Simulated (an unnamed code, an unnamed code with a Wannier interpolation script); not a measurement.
An input for the unnamed code (GeS (Pnma)):

```yaml
crystal:
  lattice:
    - [10.481, 0.0, 0.0]
    - [0.0, 3.646, 0.0]
    - [0.0, 0.0, 4.299]
  atoms:
    - { symbol: Ge, position: [0.1221, 0.25, 0.1277] }
    - { symbol: Ge, position: [0.3779, 0.75, 0.6277] }
    - { symbol: Ge, position: [0.6221, 0.25, 0.3723] }
    - { symbol: Ge, position: [0.8779, 0.75, 0.8723] }
    - { symbol: S, position: [0.8495, 0.25, 0.5023] }
    - { symbol: S, position: [0.6505, 0.75, 0.0023] }
    - { symbol: S, position: [0.3495, 0.25, 0.9977] }
    - { symbol: S, position: [0.1505, 0.75, 0.4977] }
kpoints:
  mp_grid: { grid: [2, 4, 4] }
hamiltonian:
  xc: pbesol
scf:
  occupations: { method: fixed }
gw:
  n_empty_bands: 318
  ecut_chi: 90
  qp_bands: [v16, c8]
  screening: { model: godby_needs }
```

```sh
dft run input.yaml --threads 3 --pin off --max-ram 92160MiB --backend cuda --events-out ev --progress --plain --runs-dir out --devices 1 --max-vram 13GiB
```

Q: Estimate wall time and host memory on 1 × NVIDIA H100 80GB HBM3 (shared by 6 runs) with 3 threads of AMD EPYC 7R13 (Zen 3), shared host.

It took 95 s; on shared hardware allow 48 s to 3.2 min. Peak host memory was 2.0 GiB. The sizes that set the cost: 3225 plane waves a state, 18 irreducible k points, 358 bands summed, 319 plane waves in the screening and 7 SCF cycles.

The screening grows as filled bands × empty bands × pairs of k points, times the square of the screening basis for the matrix.

[Paths, hosts, dates, memory and timing lines, banners, echoed tables and standing remarks are left out of the program output.]

[Logs are printed without paths, hosts, clocks, repeated set-up lines and the standing remarks that a program may print on its own settings, such as how far it seeks lower states.]

[Runs of the session that timed out or met a known fault of the program may be left out.]

[Hosts, paths, dates, database ids (printed as entryN), source tags and the programs' standing remarks are cut or masked in the printed files.]
